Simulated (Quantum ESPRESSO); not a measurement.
**Carriers in SrO**

Aim: where do the bands of SrO have their extrema, how heavy are electrons and holes, and what Seebeck coefficient follows?

Main program and level: Quantum ESPRESSO 7.5; DFT LDA, scalar-relativistic, plane waves, PseudoDojo norm-conserving pseudopotentials.

**1. The structure**

It takes space group P6_3mc (No. 186, hexagonal). Conventional cell: a = 4.275 Å, b = 4.275 Å, c = 5.156 Å, α = 90.00°, β = 90.00°, γ = 120.00°. Nearest to Sr lie 5 O at 2.47 to 2.58 Å. Nearest to O lie 5 Sr at 2.47 to 2.58 Å. Farther neighbours and most contacts between anions are not listed.

**2. A first look on a coarse mesh**

A cheap first run: it tells metal from semiconductor and sets the mesh and the occupations of what follows.

probe.in

```
 &control
    calculation='scf',
    prefix='x',
    outdir='./tmp',
    pseudo_dir='./pseudo',
    tprnfor=.true.,
    tstress=.true.,
    verbosity='high',
 /
 &system
    ibrav=0,
    nat=4,
    ntyp=2,
    ecutwfc=84.0,
    occupations='smearing',
    smearing='gaussian',
    degauss=0.01,
 /
 &electrons
    conv_thr=1.0d-07,
    mixing_beta=0.7,
    electron_maxstep=100,
 /
ATOMIC_SPECIES
 Sr     87.6200  Sr.upf
 O      15.9990  O.upf
CELL_PARAMETERS angstrom
     4.275465927    0.000000000    0.000000000
    -2.137732963    3.702662106    0.000000000
     0.000000000    0.000000000    5.155595000
ATOMIC_POSITIONS crystal
 Sr     0.333333333   0.666666667   0.938128000
 Sr     0.666666667   0.333333333   0.438128000
 O      0.333333333   0.666666667   0.436872000
 O      0.666666667   0.333333333   0.936872000
K_POINTS automatic
 6 6 4 0 0 0
```

Launch:

```
$ OMP_NUM_THREADS=1 mpirun -n 4 pw.x -nk 4 -in probe.in > probe.out
```

The program printed:

```text
Program PWSCF v.7.5

     This program is part of the open-source Quantum ESPRESSO suite
     for quantum simulation of materials; please cite
         "P. Giannozzi et al., J. Phys.:Condens. Matter 21 395502 (2009);
         "P. Giannozzi et al., J. Phys.:Condens. Matter 29 465901 (2017);
         "P. Giannozzi et al., J. Chem. Phys. 152 154105 (2020);
     in publications or presentations arising from this work. More details at

     Message from routine setup:
     using ibrav=0 with symmetry is DISCOURAGED, use correct ibrav instead

     G-vector sticks info
     --------------------
     sticks:   dense  smooth     PW     G-vecs:    dense   smooth      PW
     Sum        1507    1507    433                57291    57291    8731

     Using Slab Decomposition

     bravais-lattice index     =            0
     lattice parameter (alat)  =       8.0795  a.u.
     unit-cell volume          =     550.7734 (a.u.)^3
     number of atoms/cell      =            4
     number of atomic types    =            2
     number of electrons       =        32.00
     number of Kohn-Sham states=           20
     kinetic-energy cutoff     =      84.0000  Ry
     charge density cutoff     =     336.0000  Ry
     scf convergence threshold =      1.0E-07
     mixing beta               =       0.7000
     number of iterations used =            8  plain     mixing
     Exchange-correlation= SLA  PW   NOGX NOGC
                           (   1   4   0   0   0   0   0)

     celldm(1)=   8.079460  celldm(2)=   0.000000  celldm(3)=   0.000000
     celldm(4)=   0.000000  celldm(5)=   0.000000  celldm(6)=   0.000000

     crystal axes: (cart. coord. in units of alat)
               a(1) = (   1.000000   0.000000   0.000000 )
               a(2) = (  -0.500000   0.866025   0.000000 )
               a(3) = (   0.000000   0.000000   1.205856 )

     reciprocal axes: (cart. coord. in units 2 pi/alat)
               b(1) = (  1.000000  0.577350 -0.000000 )
               b(2) = (  0.000000  1.154701  0.000000 )
               b(3) = (  0.000000 -0.000000  0.829287 )

     PseudoPot. # 1 for Sr read from file:
     ./pseudo/Sr.upf
     Pseudo is Norm-conserving + core correction, Zval = 10.0
     Using radial grid of 1812 points,  6 beta functions with:
                l(1) =   0
                l(2) =   0
                l(3) =   1
                l(4) =   1
                l(5) =   2
                l(6) =   2

     PseudoPot. # 2 for O  read from file:
     ./pseudo/O.upf
     Pseudo is Norm-conserving + core correction, Zval =  6.0
     Using radial grid of  926 points,  5 beta functions with:
                l(1) =   0
                l(2) =   0
                l(3) =   1
                l(4) =   1
                l(5) =   2

     atomic species   valence    mass     pseudopotential
     Sr               10.00    87.62000     Sr( 1.00)
     O                 6.00    15.99900     O ( 1.00)

     12 Sym. Ops. (no inversion) found ( 6 have fractional translation)

                                    s                        frac. trans.

      isym =  1     identity

 cryst.   s( 1) = (     1          0          0      )
                  (     0          1          0      )
                  (     0          0          1      )

 cart.    s( 1) = (  1.0000000  0.0000000  0.0000000 )
                  (  0.0000000  1.0000000  0.0000000 )
                  (  0.0000000  0.0000000  1.0000000 )

      isym =  2     180 deg rotation - cart. axis [0,0,1]

 cryst.   s( 2) = (    -1          0          0      )    f =(  0.0000000 )
                  (     0         -1          0      )       (  0.0000000 )
                  (     0          0          1      )       (  0.5000000 )

 cart.    s( 2) = ( -1.0000000 -0.0000000  0.0000000 )    f =(  0.0000000 )
                  (  0.0000000 -1.0000000  0.0000000 )       (  0.0000000 )
                  (  0.0000000  0.0000000  1.0000000 )       (  0.6029279 )

      isym =  3      60 deg rotation - cryst. axis [0,0,1]

 cryst.   s( 3) = (     1          1          0      )    f =(  0.0000000 )
                  (    -1          0          0      )       (  0.0000000 )
                  (     0          0          1      )       (  0.5000000 )

 cart.    s( 3) = (  0.5000000 -0.8660254  0.0000000 )    f =(  0.0000000 )
                  (  0.8660254  0.5000000  0.0000000 )       (  0.0000000 )
                  (  0.0000000  0.0000000  1.0000000 )       (  0.6029279 )

      isym =  4      60 deg rotation - cryst. axis [0,0,-1]

 cryst.   s( 4) = (     0         -1          0      )    f =( -0.0000000 )
                  (     1          1          0      )       ( -0.0000000 )
                  (     0          0          1      )       (  0.5000000 )

 cart.    s( 4) = (  0.5000000  0.8660254  0.0000000 )    f =(  0.0000000 )
                  ( -0.8660254  0.5000000  0.0000000 )       ( -0.0000000 )
                  (  0.0000000  0.0000000  1.0000000 )       (  0.6029279 )

      isym =  5     120 deg rotation - cryst. axis [0,0,1]

 cryst.   s( 5) = (     0          1          0      )
                  (    -1         -1          0      )
                  (     0          0          1      )

 cart.    s( 5) = ( -0.5000000 -0.8660254  0.0000000 )
                  (  0.8660254 -0.5000000  0.0000000 )
                  (  0.0000000  0.0000000  1.0000000 )

      isym =  6     120 deg rotation - cryst. axis [0,0,-1]

 cryst.   s( 6) = (    -1         -1          0      )
                  (     1          0          0      )
                  (     0          0          1      )

 cart.    s( 6) = ( -0.5000000  0.8660254  0.0000000 )
                  ( -0.8660254 -0.5000000  0.0000000 )
                  (  0.0000000  0.0000000  1.0000000 )

      isym =  7     inv. 180 deg rotation - cart. axis [0,1,0]

 cryst.   s( 7) = (     1          0          0      )    f =(  0.0000000 )
                  (    -1         -1          0      )       (  0.0000000 )
                  (     0          0          1      )       (  0.5000000 )

 cart.    s( 7) = (  1.0000000 -0.0000000  0.0000000 )    f =(  0.0000000 )
                  (  0.0000000 -1.0000000  0.0000000 )       (  0.0000000 )
                  (  0.0000000  0.0000000  1.0000000 )       (  0.6029279 )

      isym =  8     inv. 180 deg rotation - cart. axis [1,0,0]

 cryst.   s( 8) = (    -1          0          0      )
                  (     1          1          0      )
                  (     0          0          1      )

 cart.    s( 8) = ( -1.0000000  0.0000000  0.0000000 )
[...]
k = 0.0000-0.5774 0.0000 (  7152 PWs)   bands (ev):

[...]
occupation numbers
[...]
k = 0.0000-0.5774 0.2073 (  7148 PWs)   bands (ev):

[...]
occupation numbers
[...]
k = 0.0000-0.5774-0.4146 (  7168 PWs)   bands (ev):

[...]
occupation numbers
[...]
k = 0.1667 0.2887 0.0000 (  7156 PWs)   bands (ev):

[...]
occupation numbers
[...]
k = 0.1667 0.2887 0.2073 (  7148 PWs)   bands (ev):

[...]
occupation numbers
[...]
k = 0.1667 0.2887-0.4146 (  7150 PWs)   bands (ev):

[...]
occupation numbers
[...]
k = 0.1667 0.4811 0.0000 (  7160 PWs)   bands (ev):

[...]
occupation numbers
[...]
k = 0.1667 0.4811 0.2073 (  7171 PWs)   bands (ev):

[...]
occupation numbers
[...]
k = 0.1667 0.4811-0.4146 (  7164 PWs)   bands (ev):

[...]
10.2499  10.2499  13.1718  13.1719

     occupation numbers
[...]
0.0000   0.0000   0.0000   0.0000

          k = 0.3333 0.5774 0.0000 (  7128 PWs)   bands (ev):

[...]
9.2100   9.2255  12.9654  12.9654

     occupation numbers
[...]
0.0000   0.0000   0.0000   0.0000

          k = 0.3333 0.5774 0.2073 (  7167 PWs)   bands (ev):

   -26.3994 -26.3994 -10.4083 -10.4083  -8.8822  -8.5051  -8.3880  -8.3880
    -7.0319  -7.0319   4.4293   4.4293   4.9523   4.9523   5.2175   5.4274
     9.4235   9.6979  12.5633  13.1989

     occupation numbers
     1.0000   1.0000   1.0000   1.0000   1.0000   1.0000   1.0000   1.0000
     1.0000   1.0000   1.0000   1.0000   1.0000   1.0000   1.0000   1.0000
     0.0000   0.0000   0.0000   0.0000

          k = 0.3333 0.5774-0.4146 (  7200 PWs)   bands (ev):

   -26.3985 -26.3985 -10.5835 -10.5835  -8.6971  -8.6971  -8.2256  -8.2256
    -6.8826  -6.8826   4.0162   4.0162   4.8044   4.8044   5.2525   5.2525
     9.8847   9.8847  13.4439  13.4440

     occupation numbers
     1.0000   1.0000   1.0000   1.0000   1.0000   1.0000   1.0000   1.0000
     1.0000   1.0000   1.0000   1.0000   1.0000   1.0000   1.0000   1.0000
     0.0000   0.0000   0.0000   0.0000

     the Fermi energy is     6.9820 ev

!    total energy              =    -203.60847182 Ry
     estimated scf accuracy    <       0.00000002 Ry
     smearing contrib. (-TS)   =      -0.00000000 Ry
     internal energy E=F+TS    =    -203.60847182 Ry

     The total energy is F=E-TS. E is the sum of the following terms:
     one-electron contribution =     -58.60256103 Ry
     hartree contribution      =      44.26939147 Ry
     xc contribution           =     -50.03832551 Ry
     ewald contribution        =    -139.23697675 Ry

     convergence has been achieved in   9 iterations

     Forces acting on atoms (cartesian axes, Ry/au):

     atom    1 type  1   force =    -0.00000000   -0.00000000   -0.00040883
     atom    2 type  1   force =    -0.00000000   -0.00000000   -0.00040883
     atom    3 type  2   force =     0.00000000   -0.00000000    0.00040883
     atom    4 type  2   force =     0.00000000   -0.00000000    0.00040883
     The non-local contrib.  to forces
     atom    1 type  1   force =    -0.00000000    0.00000000   -0.00106584
     atom    2 type  1   force =     0.00000000   -0.00000000   -0.00106584
     atom    3 type  2   force =     0.00000000    0.00000000   -0.00025483
     atom    4 type  2   force =     0.00000000   -0.00000000   -0.00025483
     The ionic contribution  to forces
     atom    1 type  1   force =     0.00000002   -0.00000001   -0.02678894
     atom    2 type  1   force =    -0.00000002    0.00000001   -0.02678894
     atom    3 type  2   force =     0.00000002   -0.00000001    0.02678894
     atom    4 type  2   force =    -0.00000002    0.00000001    0.02678894
     The local contribution  to forces
     atom    1 type  1   force =     0.00000004   -0.00000002    0.02748446
     atom    2 type  1   force =    -0.00000011    0.00000006    0.02748446
     atom    3 type  2   force =     0.00000007   -0.00000004   -0.02604753
     atom    4 type  2   force =    -0.00000020    0.00000012   -0.02604753
     The core correction contribution to forces
[...]
The Hubbard contrib.    to forces
     atom    1 type  1   force =     0.00000000    0.00000000    0.00000000
     atom    2 type  1   force =     0.00000000    0.00000000    0.00000000
     atom    3 type  2   force =     0.00000000    0.00000000    0.00000000
     atom    4 type  2   force =     0.00000000    0.00000000    0.00000000
     The SCF correction term to forces
     atom    1 type  1   force =    -0.00000000    0.00000000   -0.00000016
     atom    2 type  1   force =    -0.00000000    0.00000000   -0.00000016
     atom    3 type  2   force =    -0.00000000    0.00000000    0.00000003
     atom    4 type  2   force =     0.00000000   -0.00000000    0.00000003

     Total force =     0.000818     Total SCF correction =     0.000000

     Computing stress (Cartesian axis) and pressure

          total   stress  (Ry/bohr**3)                   (kbar)     P=      -46.37
  -0.00030249   0.00000000   0.00000000          -44.50        0.00        0.00
   0.00000000  -0.00030249   0.00000000            0.00      -44.50        0.00
   0.00000000   0.00000000  -0.00034076            0.00        0.00      -50.13

     kinetic stress (kbar)  14394.94     -0.00      0.00
                               -0.00  14394.94      0.00
                                0.00      0.00  14423.12

     local   stress (kbar)  -5414.28     -0.00      0.00
                               -0.00  -5414.28     -0.00
                                0.00     -0.00 -12920.09

     nonloc. stress (kbar)   5364.18     -0.00      0.00
                               -0.00   5364.18     -0.00
                                0.00     -0.00   5357.63

     hartree stress (kbar)   2900.54      0.00      0.00
                                0.00   2900.54     -0.00
                                0.00     -0.00   6022.75

     exc-cor stress (kbar)   1718.78      0.00      0.00
                                0.00   1718.78      0.00
                                0.00      0.00   1718.78

     corecor stress (kbar)  -5160.17     -0.00     -0.00
                               -0.00  -5160.17      0.00
                               -0.00      0.00  -5160.76

     ewald   stress (kbar) -13848.50      0.00     -0.00
                                0.00 -13848.50      0.00
                               -0.00      0.00  -9491.56

     hubbard stress (kbar)      0.00      0.00      0.00
                                0.00      0.00      0.00
                                0.00      0.00      0.00

     DFT-D   stress (kbar)      0.00      0.00      0.00
[...]
XDM     stress (kbar)      0.00      0.00      0.00
[...]
dft-nl  stress (kbar)      0.00      0.00      0.00
                                0.00      0.00      0.00
                                0.00      0.00      0.00

     TS-vdW  stress (kbar)      0.00      0.00      0.00
                                0.00      0.00      0.00
                                0.00      0.00      0.00

     MDB     stress (kbar)      0.00      0.00      0.00
                                0.00      0.00      0.00
                                0.00      0.00      0.00

     3D-RISM stress (kbar)      0.00      0.00      0.00
                                0.00      0.00      0.00
                                0.00      0.00      0.00

     Writing all to output data dir ./tmp/x.save/ :
     XML data file, charge density, pseudopotentials, collected wavefunctions

   JOB DONE.
```

Wall time 13 s (4 MPI ranks of Arm Neoverse V2, shared host); peak memory 0.11 GiB.

A gap read on the k-mesh alone can miss the band edges.

Numbers from this step:

```
free energy                  : -2770.2344 eV
energy per atom              : -692.5586 eV
volume per atom              : 20.40 Å³
pressure                     : -4.638 GPa
gap on the ground-state mesh : 2.467 eV
```

The cell starts stretched (-4.6 GPa), and the mesh shows a gap of 2.47 eV.

[end of part 1 of 5]

[Launcher and loader lines and one remark on files are left out of these logs.]

[Logs are printed without paths, hosts, clocks, repeated set-up lines and the standing remarks that a program may print on its own settings, such as how far it seeks lower states.]

[Hosts, paths, dates, database ids (printed as entryN), source tags and the programs' standing remarks are cut or masked in the printed files.]
